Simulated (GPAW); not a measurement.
Computed results, one entry a study.

**How the form of the self-energy moves the gap of RbCl (Fm-3m)**

Symmetry: Fm-3m, No. 225, cubic system. The conventional cell has a = 6.579 Å, b = 6.579 Å, c = 6.579 Å, α = 90.00°, β = 90.00°, γ = 90.00°. Rb has 6 Cl at 3.29 Å nearest. Nearest to Cl lie 6 Rb at 3.29 Å. Farther neighbours and most contacts between anions are not listed.

```
Rb Cl
1.0
     0.00000    3.28950    3.28950
     3.28950    0.00000    3.28950
     3.28950    3.28950    0.00000
Rb Cl
1 1
Direct
  0.00000 0.00000 0.00000
  0.50000 0.50000 0.50000
```

```yaml
method: DFT, PBE, plane waves, PAW (and 1 further level or step)
program: GPAW 26.7.0
settings_of_one_run: cutoff 450 eV, GPAW PAW setups 1.2.1 data release, 4×4×4 k-mesh, nbands 384
cost: 4 runs, 18 min in all on 4 MPI ranks of Arm Neoverse V2, shared host (the runs of this entry)
notes: The cell and positions come from the Crystallography Open Database and are kept as given unless a step says otherwise. Limits: no spin-orbit coupling. Bands and cutoff are finite, so the gap is not at the basis limit. The miss can reach some tenths of an eV and take either sign; the mesh is an error of its own.
g0w0_godby_needs_plasmon_pole: 7.705 eV
g0w0_full_frequency_hilbert_transform: 7.897 eV
g0w0_multipole: 7.687 eV
known_limits: not at the basis limit; no spin-orbit coupling
```

G0W0, full frequency, Hilbert transform: +0.193 eV against G0W0, Godby-Needs plasmon pole. G0W0, multipole: −0.017 eV against G0W0, Godby-Needs plasmon pole.

[Paths, hosts, dates, memory and timing lines, banners, echoed tables and standing remarks are left out of the program output.]

[Logs are printed without paths, hosts, clocks, repeated set-up lines and the standing remarks that a program may print on its own settings, such as how far it seeks lower states.]

[Runs of the session that timed out or met a known fault of the program may be left out.]

[Hosts, paths, dates, database ids (printed as entryN), source tags and the programs' standing remarks are cut or masked in the printed files.]
